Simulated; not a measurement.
**The vacancy V_B in BP (F-43m) at charge −1**

One charge state (−1) of a vacancy in BP (F-43m), run in a cell of 54 host atoms with 1 B taken out.

Main program and level: unnamed code; plane-wave PAW DFT, r2SCAN; relaxation and single points of a defect supercell at fixed charge in a uniform background.

**1. The starting structure**

The cell holds 53 atoms: 26 B and 27 P. Cell: a = 9.912 Å, b = 9.912 Å, c = 9.912 Å, α = 60.0°, β = 60.0°, γ = 60.0°. It derives from BP (space group F-43m). Nearest the centre at fractional (0.667, 0.333, 0.667): P40 at 2.02 Å, P22 at 2.02 Å, P24 at 2.02 Å, P28 at 2.02 Å, B25 at 3.30 Å, B9 at 3.30 Å, B29 at 3.30 Å, B5 at 3.30 Å. The cell carries charge −1.

Coordinates:

```xyz
53
Lattice="0.0000 7.0087 7.0087 7.0087 0.0000 7.0087 7.0087 7.0087 0.0000" Properties=species:S:1:pos:R:3 pbc="T T T"
B     0.0000    0.0000    0.0000
P     3.5043    3.5043    3.5043
B     2.3362    2.3362    0.0000
P     5.8406    5.8406    3.5043
B     4.6725    4.6725    0.0000
P     8.1768    8.1768    3.5043
B     2.3362    0.0000    2.3362
P     5.8406    3.5043    5.8406
B     4.6725    2.3362    2.3362
P     8.1768    5.8406    5.8406
B     7.0087    4.6725    2.3362
P    10.5130    8.1768    5.8406
B     4.6725    0.0000    4.6725
P     8.1768    3.5043    8.1768
B     7.0087    2.3362    4.6725
P    10.5130    5.8406    8.1768
B     9.3449    4.6725    4.6725
P    12.8493    8.1768    8.1768
B     0.0000    2.3362    2.3362
P     3.5043    5.8406    5.8406
B     2.3362    4.6725    2.3362
P     5.8406    8.1768    5.8406
B     4.6725    7.0087    2.3362
P     8.1768   10.5130    5.8406
B     2.3362    2.3362    4.6725
P     5.8406    5.8406    8.1768
B     4.6725    4.6725    4.6725
P     8.1768    8.1768    8.1768
B     7.0087    7.0087    4.6725
P    10.5130   10.5130    8.1768
B     4.6725    2.3362    7.0087
P     8.1768    5.8406   10.5130
B     7.0087    4.6725    7.0087
P    10.5130    8.1768   10.5130
B     9.3449    7.0087    7.0087
P    12.8493   10.5130   10.5130
B     0.0000    4.6725    4.6725
P     3.5043    8.1768    8.1768
B     2.3362    7.0087    4.6725
P     5.8406   10.5130    8.1768
B     4.6725    9.3449    4.6725
P     8.1768   12.8493    8.1768
B     2.3362    4.6725    7.0087
P     5.8406    8.1768   10.5130
B     4.6725    7.0087    7.0087
P     8.1768   10.5130   10.5130
P    10.5130   12.8493   10.5130
B     4.6725    4.6725    9.3449
P     8.1768    8.1768   12.8493
B     7.0087    7.0087    9.3449
P    10.5130   10.5130   12.8493
B     9.3449    9.3449    9.3449
P    12.8493   12.8493   12.8493
```

Screening for the image-charge correction: ε∞ = 9.31, ε0 = 9.42, computed on the host (DFPT, PBEsol, on the r2SCAN cell), and a cell off the functional's own equilibrium shifts the ionic part.

The relaxed host is scaled by +3.0 % along all axes; the dielectric constants are those of the unstrained host.

The cell's shortest repeat is 9.9 Å.

**2. Relaxation, r2SCAN**

Random displacements of about 0.05 Å break the site symmetry at the start, so that the relaxation can reach a distorted minimum if there is one. Forces are taken on a 2×2×2 shifted mesh. The cell holds 1 electron more than the neutral one, with a uniform background that keeps it neutral on the whole.

The input, qm1.relax/input.yaml:

```yaml
crystal:
  lattice:
    - [0.0, 2.33623097, 2.33623097]
    - [2.33623097, 0.0, 2.33623097]
    - [2.33623097, 2.33623097, 0.0]
  atoms:
    - { symbol: B, position: [0.0, 0.0, 0.0] }
    - { symbol: P, position: [0.75, 0.75, 0.75] }
  supercell: [3, 3, 3]
  defects: [{ vacancy: 46 }]
total_charge: -1
basis:
  ecutwfc: 500
  xc_grid: 2
hamiltonian:
  xc: r2scan
  pseudopotentials: { kind: paw, paw: { folder: soft_1 } }
kpoints:
  mp_grid: { grid: [2, 2, 2], shift: [0.5, 0.5, 0.5] }
scf:
  occupations: { method: fixed }
  max_iter: 80
output:
  forces: true
  charged_corrections: { epsilon: 9.31, static_epsilon: 9.42 }
relax:
  f_tol: 0.02
  max_steps: 80
  random_displacement: { amplitude: 0.05, seed: 1530 }
checkpoint:
  write: "../qm1.relax.run"
  compress: false
  write_wavefunctions: true
  write_every: 100000
```

Launch:

```
> dft run input.yaml --threads 4 --pin off --max-ram 7536MiB --backend cpu --events-out ev --progress --plain --runs-dir out
```

Numbers of over 12 decimals in the logs are rounded to 6 here.

What it wrote:

```text
[... repeated set-up lines and file paths are left out, and long positions are rounded to six places ...]
Engine: dft, aarch64-unknown-linux-gnu
Pseudopotentials: kind: paw
Pseudopotential: B, paw, valence charge 3, recommended cutoff 500 eV (meta_gga), soft_1/B.paw
Pseudopotential: P, paw, valence charge 5, recommended cutoff 500 eV (meta_gga), soft_1/P.paw
Functional definition: r2SCAN
  parameter k0 = 0.174
  parameter k1 = 0.065
  parameter a1 = 4.9479
  exchange = r2scan_x(k0 = k0, k1 = k1, a1 = a1)
  correlation = r2scan_c
Crystal: 53 atoms, lattice volume = 688.559 Å³
Basis set: ecut = 500 eV, 17477 PW (Γ), exchange–correlation on 150×150×150 points (8 copies of the dense FFT grid, shifted against one another)
Bands: 160, of which v1, the nominal top of the filled ones, is band 107 counted from 1 (106 counted from 0)
Symmetry: 1 space group operations
k-points: 4 of 8 (time reversal used)
Non-local potential: B, projectors of the file, l = 0: 2, l = 1: 2, l = 2: 1
Non-local potential: P, projectors of the file, l = 0: 2, l = 1: 2, l = 2: 1
PAW form: soft (Blöchl's): semilocal exchange-correlation on the pseudo side does not see the compensation charge
PAW frozen core: B, regenerated for the run's functional (the file was generated under x = pbe(κ = 0.804, μ = 0.219515), c = pbe(β = 0.066725))
PAW frozen core: P, regenerated for the run's functional (the file was generated under x = pbe(κ = 0.804, μ = 0.219515), c = pbe(β = 0.066725))
PAW one-centre angular grid: B, 302 points (default); XC on 223 of its mesh's 2233 points in the sphere
PAW one-centre angular grid: P, 302 points (default); XC on 160 Gauss nodes
Initial density: superposition of atomic densities (chi_scale 0.1, normalization cell, long waves kept (reshape's long-wave potential 0.02 eV rms))
Initial wavefunctions: pseudopotential atomic-orbital guess
Functional: x = r2scan, c = r2scan; τ floored in thin density (d = 2e-4 eV/Å³)
SCF iter   1: F=—  HF=-24585.279089 eV  |F-HF|=—  |Δ(HF+E_count)|=         —  Δρ=7.27e-2  dr2=4.00e1  dr2_τ=4.33e0  ethr=3.10e-3  ⟨swp⟩=5.0  Hψ=2362  notcnv=0  defer=198
preconditioner: auto → Resta (q_TF=auto, 2.245 Å⁻¹)  ε∞=4.5  [insulator: Δε(μ)=0.059 eV  Ē_g=11.009 eV  n_scr=136 (ndim 8)  ℏωp=20.7 eV  f_vac=0.000  ε∞_Penn≈4.5]
SCF iter   2: F=—  HF=-24578.475271 eV  |F-HF|=—  |Δ(HF+E_count)|=    6.80e0  Δρ=3.72e-2  dr2=9.67e0  dr2_τ=2.05e-1  ethr=3.10e-3  ⟨swp⟩=3.0  Hψ=1119  notcnv=0  defer=203
SCF iter   3: F=—  HF=-24578.649768 eV  |F-HF|=—  |Δ(HF+E_count)|=   1.74e-1  Δρ=1.68e-2  dr2=4.88e0  dr2_τ=9.23e-2  ethr=3.10e-3  ⟨swp⟩=3.2  Hψ=820  notcnv=0  defer=201
SCF iter   4: F=—  HF=-24577.924976 eV  |F-HF|=—  |Δ(HF+E_count)|=   7.25e-1  Δρ=7.67e-3  dr2=8.99e-1  dr2_τ=8.15e-3  ethr=2.28e-3  ⟨swp⟩=2.8  Hψ=694  notcnv=0  defer=201
SCF iter   5: F=—  HF=-24578.016611 eV  |F-HF|=—  |Δ(HF+E_count)|=   9.16e-2  Δρ=1.01e-2  dr2=2.23e0  dr2_τ=2.30e-2  ethr=4.20e-4  ⟨swp⟩=4.0  Hψ=811  notcnv=0  defer=204  recentre
SCF iter   6: F=—  HF=-24577.850373 eV  |F-HF|=—  |Δ(HF+E_count)|=   1.66e-1  Δρ=5.15e-3  dr2=5.19e-1  dr2_τ=3.97e-3  ethr=4.20e-4  ⟨swp⟩=2.5  Hψ=621  notcnv=0  defer=204
SCF iter   7: F=—  HF=-24577.835100 eV  |F-HF|=—  |Δ(HF+E_count)|=   1.53e-2  Δρ=3.47e-3  dr2=2.40e-1  dr2_τ=1.82e-3  ethr=2.43e-4  ⟨swp⟩=2.0  Hψ=568  notcnv=0  defer=204
SCF iter   8: F=—  HF=-24577.819743 eV  |F-HF|=—  |Δ(HF+E_count)|=   1.54e-2  Δρ=2.28e-3  dr2=9.96e-2  dr2_τ=9.93e-4  ethr=1.12e-4  ⟨swp⟩=2.0  Hψ=470  notcnv=0  defer=204
SCF iter   9: F=—  HF=-24577.819797 eV  |F-HF|=—  |Δ(HF+E_count)|=   5.39e-5  Δρ=2.58e-3  dr2=1.24e-1  dr2_τ=8.07e-4  ethr=4.65e-5  ⟨swp⟩=2.0  Hψ=466  notcnv=0  defer=204
SCF iter  10: F=—  HF=-24577.849300 eV  |F-HF|=—  |Δ(HF+E_count)|=   2.95e-2  Δρ=4.24e-3  dr2=3.64e-1  dr2_τ=3.50e-3  ethr=4.65e-5  ⟨swp⟩=3.5  Hψ=709  notcnv=0  defer=204  recentre
SCF iter  11: F=—  HF=-24577.820178 eV  |F-HF|=—  |Δ(HF+E_count)|=   2.91e-2  Δρ=1.95e-3  dr2=7.84e-2  dr2_τ=8.56e-4  ethr=4.65e-5  ⟨swp⟩=2.0  Hψ=476  notcnv=0  defer=204
SCF iter  12: F=—  HF=-24577.819433 eV  |F-HF|=—  |Δ(HF+E_count)|=   7.45e-4  Δρ=2.71e-3  dr2=1.43e-1  dr2_τ=1.74e-3  ethr=3.66e-5  ⟨swp⟩=2.0  Hψ=574  notcnv=0  defer=204
SCF iter  13: F=—  HF=-24577.819202 eV  |F-HF|=—  |Δ(HF+E_count)|=   2.31e-4  Δρ=1.55e-3  dr2=4.75e-2  dr2_τ=7.63e-4  ethr=3.66e-5  ⟨swp⟩=2.0  Hψ=464  notcnv=0  defer=204
SCF iter  14: F=—  HF=-24577.819063 eV  |F-HF|=—  |Δ(HF+E_count)|=   1.39e-4  Δρ=1.43e-3  dr2=3.96e-2  dr2_τ=7.73e-5  ethr=2.22e-5  ⟨swp⟩=2.0  Hψ=464  notcnv=0  defer=204
SCF iter  15: F=—  HF=-24577.818233 eV  |F-HF|=—  |Δ(HF+E_count)|=   8.30e-4  Δρ=5.90e-4  dr2=6.62e-3  dr2_τ=3.81e-5  ethr=1.85e-5  ⟨swp⟩=1.0  Hψ=460  notcnv=0  defer=204
SCF iter  16: F=—  HF=-24577.817981 eV  |F-HF|=—  |Δ(HF+E_count)|=   2.52e-4  Δρ=4.42e-4  dr2=3.64e-3  dr2_τ=3.00e-5  ethr=3.09e-6  ⟨swp⟩=2.0  Hψ=589  notcnv=0  defer=204
SCF iter  17: F=—  HF=-24577.817978 eV  |F-HF|=—  |Δ(HF+E_count)|=   2.76e-6  Δρ=3.03e-4  dr2=1.76e-3  dr2_τ=9.00e-6  ethr=1.70e-6  ⟨swp⟩=1.2  Hψ=482  notcnv=0  defer=204
SCF iter  18: F=—  HF=-24577.817981 eV  |F-HF|=—  |Δ(HF+E_count)|=   2.79e-6  Δρ=3.75e-4  dr2=2.62e-3  dr2_τ=2.08e-5  ethr=8.24e-7  ⟨swp⟩=1.2  Hψ=461  notcnv=0  defer=204
SCF iter  19: F=—  HF=-24577.817962 eV  |F-HF|=—  |Δ(HF+E_count)|=   1.85e-5  Δρ=1.66e-4  dr2=5.08e-4  dr2_τ=2.52e-6  ethr=8.24e-7  ⟨swp⟩=1.0  Hψ=460  notcnv=0  defer=204
SCF iter  20: F=—  HF=-24577.817963 eV  |F-HF|=—  |Δ(HF+E_count)|=   5.75e-8  Δρ=2.64e-4  dr2=1.31e-3  dr2_τ=1.01e-5  ethr=2.38e-7  ⟨swp⟩=1.5  Hψ=495  notcnv=0  defer=204  recentre
SCF iter  21: F=—  HF=-24577.817954 eV  |F-HF|=—  |Δ(HF+E_count)|=   8.79e-6  Δρ=8.47e-5  dr2=1.35e-4  dr2_τ=6.10e-7  ethr=2.38e-7  ⟨swp⟩=1.0  Hψ=460  notcnv=0  defer=204
SCF iter  22: F=—  HF=-24577.817953 eV  |F-HF|=—  |Δ(HF+E_count)|=   5.35e-7  Δρ=3.14e-5  dr2=1.76e-5  dr2_τ=1.21e-7  ethr=6.29e-8  ⟨swp⟩=1.5  Hψ=463  notcnv=0  defer=204
SCF iter  23: F=—  HF=-24577.817953 eV  |F-HF|=—  |Δ(HF+E_count)|=   1.49e-7  Δρ=4.02e-5  dr2=3.03e-5  dr2_τ=2.74e-7  ethr=4.67e-9  ⟨swp⟩=5.0  Hψ=1525  notcnv=0
SCF iter  24: F=—  HF=-24577.817953 eV  |F-HF|=—  |Δ(HF+E_count)|=   8.10e-8  Δρ=3.74e-5  dr2=2.63e-5  dr2_τ=9.13e-8  ethr=8.24e-9  ⟨swp⟩=1.0  Hψ=460  notcnv=0  defer=204
SCF iter  25: F=-24577.817951 eV  HF=-24577.817953 eV  |F-HF|=2.33e-6  |Δ(HF+E_count)|=   1.85e-7  Δρ=1.27e-5  dr2=2.99e-6  dr2_τ=4.90e-8  ethr=4.67e-9  ⟨swp⟩=3.0  Hψ=1265  notcnv=0
SCF 1 converged in 25 iterations: F = -24577.817951 eV  dr2 = 2.99e-6
  greatest PAW one-centre occupation: 0.777 electrons in one spin orbital (limit 2), on the P atom at site 23 (counted from 0), in its partial waves of l = 0
relax step   1: F+E_penalty+E_count = -24577.81795076 eV  Δ(F+E_penalty+E_count) = +0.000e0 eV  max|allowed force component| = 1.412e0 eV/Å  Δτ_max = 0.0000 Å  (25 SCF iters, dr2 threshold 1.00e-5 eV, accepted)
[... the SCF cycles and remarks between the steps are left out from here to the last step ...]
relax step   2: F+E_penalty+E_count = -24578.62002009 eV  Δ(F+E_penalty+E_count) = -8.021e-1 eV  max|allowed force component| = 7.582e-1 eV/Å  Δτ_max = 0.0780 Å  (9 SCF iters, dr2 threshold 1.00e-4 eV, accepted)
relax step   3: F+E_penalty+E_count = -24578.90278600 eV  Δ(F+E_penalty+E_count) = -2.828e-1 eV  max|allowed force component| = 1.045e-1 eV/Å  Δτ_max = 0.0491 Å  (8 SCF iters, dr2 threshold 3.59e-5 eV, accepted)
relax step   4: F+E_penalty+E_count = -24578.89135094 eV  Δ(F+E_penalty+E_count) = +1.144e-2 eV  max|allowed force component| = 2.830e-1 eV/Å  Δτ_max = 0.0437 Å  (8 SCF iters, dr2 threshold 6.82e-7 eV, rejected (line search))
relax step   5: F+E_penalty+E_count = -24578.90954761 eV  Δ(F+E_penalty+E_count) = -6.762e-3 eV  max|allowed force component| = 2.219e-2 eV/Å  Δτ_max = 0.0186 Å  (9 SCF iters, accepted)
relax step   6: F+E_penalty+E_count = -24578.90974110 eV  Δ(F+E_penalty+E_count) = -1.935e-4 eV  max|allowed force component| = 1.073e-2 eV/Å  Δτ_max = 0.0022 Å  (7 SCF iters, accepted)
SCF iter   1: F=—  HF=-24578.910162 eV  |F-HF|=—  |Δ(HF+E_count)|=         —  Δρ=3.34e-4  dr2=1.93e-3  dr2_τ=7.23e-5  ethr=7.63e-6  ⟨swp⟩=4.8  Hψ=861  notcnv=0  defer=204
SCF iter   2: F=—  HF=-24578.910206 eV  |F-HF|=—  |Δ(HF+E_count)|=   4.31e-5  Δρ=3.28e-4  dr2=2.29e-3  dr2_τ=4.20e-5  ethr=9.01e-7  ⟨swp⟩=2.0  Hψ=762  notcnv=0  defer=204
SCF iter   3: F=—  HF=-24578.910064 eV  |F-HF|=—  |Δ(HF+E_count)|=   1.42e-4  Δρ=8.76e-5  dr2=6.30e-5  dr2_τ=7.84e-7  ethr=9.01e-7  ⟨swp⟩=2.0  Hψ=474  notcnv=0  defer=204
SCF iter   4: F=—  HF=-24578.909837 eV  |F-HF|=—  |Δ(HF+E_count)|=   2.27e-4  Δρ=4.36e-5  dr2=2.09e-5  dr2_τ=4.49e-7  ethr=2.94e-8  ⟨swp⟩=2.0  Hψ=728  notcnv=0  defer=204
SCF iter   5: F=—  HF=-24578.909837 eV  |F-HF|=—  |Δ(HF+E_count)|=   8.79e-9  Δρ=1.16e-5  dr2=9.57e-7  dr2_τ=2.48e-8  ethr=9.77e-9  ⟨swp⟩=3.0  Hψ=820  notcnv=0  defer=204
SCF iter   6: F=—  HF=-24578.909837 eV  |F-HF|=—  |Δ(HF+E_count)|=   2.89e-7  Δρ=5.90e-6  dr2=3.30e-7  dr2_τ=6.93e-9  ethr=4.47e-10  ⟨swp⟩=3.0  Hψ=1044  notcnv=0  defer=204
SCF iter   7: F=-24578.909837 eV  HF=-24578.909837 eV  |F-HF|=8.92e-9  |Δ(HF+E_count)|=   8.67e-8  Δρ=1.50e-6  dr2=1.51e-8  dr2_τ=3.56e-10  ethr=4.67e-11  ⟨swp⟩=3.8  Hψ=1971  notcnv=0
SCF 7 converged in 7 iterations: F = -24578.909837 eV  dr2 = 1.51e-8
relax step   7: F+E_penalty+E_count = -24578.90983705 eV  Δ(F+E_penalty+E_count) = -9.595e-5 eV  max|allowed force component| = 5.714e-3 eV/Å  Δτ_max = 0.0026 Å  (7 SCF iters, accepted)
NSCF: frozen V_eff on 4 k-points
the band table was solved once a step of the walk had ended and its energy, with any forces and stress, was formed, with the checks that follow a solve (3989 applications of the Hamiltonian). They found nothing against the state; [...]
iter 1 solved again at ethr=7.04e-12 eV; its pass at ethr=3.10e-3 eV (dr2=1.51e-8 eV) is discarded
SCF iter   1: F=—  HF=-24578.909837 eV  |F-HF|=—  |Δ(HF+E_count)|=         —  Δρ=1.50e-6  dr2=1.51e-8  dr2_τ=3.57e-10  ethr=7.04e-12  ⟨swp⟩=1.0  Hψ=1776  notcnv=0
SCF iter   2: F=-24578.909837 eV  HF=-24578.909837 eV  |F-HF|=4.47e-9  |Δ(HF+E_count)|=   6.87e-9  Δρ=9.79e-7  dr2=6.82e-9  dr2_τ=8.78e-11  ethr=7.04e-12  ⟨swp⟩=4.0  Hψ=1257  notcnv=0
SCF 8 converged in 2 iterations: F = -24578.909837 eV  dr2 = 6.82e-9
NSCF: frozen V_eff on 4 k-points
the band table was solved once a step of the walk had ended and its energy, with any forces and stress, was formed, with the checks that follow a solve (2471 applications of the Hamiltonian). They found nothing against the state; [...]
SCF converged after 2 iterations
Free energy (F): -24578.909837 eV
Harris-Foulkes:  -24578.909837 eV  (|F-HF|=4.47e-9)
Internal energy: -24578.909837 eV  (E = F + TS)
E sigma→0 (E₀):  -24578.909837 eV
Fermi energy:    8.673316 eV
--- Per-component energies (eV) ---
  E_band       = 306.471442
  E_kinetic    = 3105.208360
  E_local      = -1880.714895  (includes V_loc(G=0)·N_el)
  E_nonlocal   = 1038.642951
  E_hartree    = 519.012006
  E_xc         = -2675.429192
  E_vxc        = -2855.168958  (∫ρ·V_xc dr)
  E_paw        = -17347.898231  (= ΣΔE_a)
  E_vpaw       = -269.636690  (= ΣTr[D̂ρ^β])
  E_aug_tail   = 0.000005  (compensation charges beyond the density's cutoff)
  E_vtau       = 130.116636  (kinetic-family band-sum trace: ∫τ·v_τ [+ j·A + Jᵃ·Aᵃ] dr)
  E_ewald      = -7334.798603
  E_core_change = -2.932238  (= ΣΔE_core)
  E_smearing   = -0.000000  (= −TS)
  E_closure    = -0.000000  (closes the sum)
  E_deformation_potential = -14.670557  (in the stress; not in F)
  Σ components = -24578.909837   (vs F -24578.909837, Δ=0.00e0)
--- Forces (eV/Å), atoms counted from 1 ---
  atom   1  B      0.00024743     0.00047405     0.00061716
  atom   2  P     -0.00137870     0.00058043    -0.00055165
  [... 8 atoms left out ...]
  atom  11  B      0.00073129     0.00012353     0.00045716
  [... 10 atoms left out ...]
  atom  22  P      0.00060533    -0.00569875     0.00084969
  [... 1 atom left out ...]
  atom  24  P      0.00187903     0.00118802     0.00390003
  atom  25  B      0.00005109    -0.00240607     0.00073357
  [... 2 atoms left out ...]
  atom  28  P     -0.00307989     0.00023814    -0.00536057
  [... 8 atoms left out ...]
  atom  37  B     -0.00026049     0.00099541    -0.00074016
  [... 2 atoms left out ...]
  atom  40  P      0.00100205     0.00070997    -0.00203770
  [... 2 atoms left out ...]
  atom  43  B     -0.00109247    -0.00139829    -0.00171160
  [... 6 atoms left out ...]
  atom  50  B      0.00150547    -0.00008083     0.00049542
  [... 1 atom left out ...]
  atom  52  B      0.00054401     0.00079078     0.00098821
  [... 1 atom left out ...]
  max |Σ_I F_I| component: 2.57e-3 eV/Å
--- Charged-cell corrections in eV (Makov–Payne, q = -1.000 e, ε = 9.420) ---
  F (periodic)     = -24578.909837  (uncorrected; the corrections below are reported, never added to it)
  E_corr1          = +0.249994  (monopole, q²α_M/2εL)
  F Makov-Payne    = -24578.659843  (F + E_corr1; no measured alignment; for a localised charge, not one spread in a band: unchecked)
  no potential alignment in this run, which stands beside a crystal: run the host's input off dft write-host-input, and read the two finished runs by dft place-levels (neither reads a slab, a wire or a sheet, whose cell leaves a vacuum)
--- Band table (eV) ---
  k-point 0: bands = ["-7.4837", "-6.5371", "-5.9667", "-5.9561", [... 152 left out ...] "13.9047", "13.9763", "13.9942", "14.2283"]
  k-point 1: bands = ["-7.1767", "-6.8394", "-6.5358", "-6.2469", [... 152 left out ...] "13.8808", "13.9482", "14.0237", "14.0823"]
  [... further k-points left out ...]
--- Relaxed structure (7 steps of the walk, 6 accepted, 0 SCFs on fresh bases) ---
  F+E_penalty+E_count = -24578.90983705 eV   max|allowed force component| = 5.714e-3 eV/Å
  atoms:
    - { symbol: B, position: [-0.000816, -9.178849635541303e-5, 9.828693139950543e-5] }
    - { symbol: P, position: [0.249180, 0.249812, 0.250650] }
    [... 8 atoms left out ...]
    - { symbol: B, position: [-0.000479, 0.330953, 0.665239] }
    [... 10 atoms left out ...]
    - { symbol: P, position: [0.587174, 0.244239, 0.581728] }
    [... 1 atom left out ...]
    - { symbol: P, position: [0.577198, 0.253329, 0.923830] }
    - { symbol: B, position: [0.332735, 0.332866, 0.002275] }
    [... 2 atoms left out ...]
    - { symbol: P, position: [0.580122, 0.589265, 0.587994] }
    [... 8 atoms left out ...]
    - { symbol: B, position: [0.665415, 0.003888, -0.002364] }
    [... 2 atoms left out ...]
    - { symbol: P, position: [0.922581, 0.246327, 0.578538] }
    [... 2 atoms left out ...]
    - { symbol: B, position: [0.664121, 0.332742, 0.002327] }
    [... 6 atoms left out ...]
    - { symbol: B, position: [0.666284, 0.662702, 0.338704] }
    [... 1 atom left out ...]
    - { symbol: B, position: [0.664877, 0.668308, 0.667539] }
    [... 1 atom left out ...]
```

The job ended after 3.9 min (4 threads of Arm Neoverse V1, shared host; peak memory 3.1 GiB).

The steps of the relaxation:

```tsv
step	energy less that of the first step (eV)	largest force component (eV/Å)
1	0.0000	1.4118
2	-0.8021	0.7582
3	-1.0848	0.1045
4	-1.0734	0.2830
5	-1.0916	0.0222
6	-1.0918	0.0107
7	-1.0919	0.0057
```

Relaxation step 4 was tried and not accepted.

The atoms that moved most (Å, from the sites as typed, ahead of the random displacement, the mean shift of all atoms taken out):

```tsv
atom	dx	dy	dz	length
P28	0.074	0.006	0.025	0.078
P24	0.073	0.003	-0.013	0.074
P40	-0.060	0.003	0.022	0.064
P22	-0.052	0.011	-0.007	0.054
B37	0.010	-0.030	0.025	0.040
B50	0.009	0.030	-0.024	0.040
B29	-0.032	0.017	0.011	0.038
B11	-0.027	-0.018	-0.014	0.035
```

The largest force component ends at 0.0057 eV/Å, within the tolerance of 0.02 eV/Å. The energy fell by 1.09 eV, counted from the randomly displaced start.

Neighbours of the ideal centre at the end:

```tsv
atom	distance (Å)
P22	2.052
P40	2.071
P28	2.072
P24	2.082
B50	3.258
B37	3.273
B11	3.280
B29	3.285
B35	3.293
B45	3.303
B5	3.306
B9	3.308
B43	3.312
B52	3.316
B25	3.318
B41	3.321
```

(Continued in part 2 of 2.)

[Logs are printed without paths, hosts, clocks, repeated set-up lines and the standing remarks that a program may print on its own settings, such as how far it seeks lower states.]

[Hosts, paths, dates, database ids (printed as entryN), source tags and the programs' standing remarks are cut or masked in the printed files.]

[A defect's name tells the site on which it was built; relaxed atoms can leave that site.]

[For some hosts the program warned that the k-mesh of the response run may be too coarse for force constants and the static dielectric constant; such warnings are not shown here.]
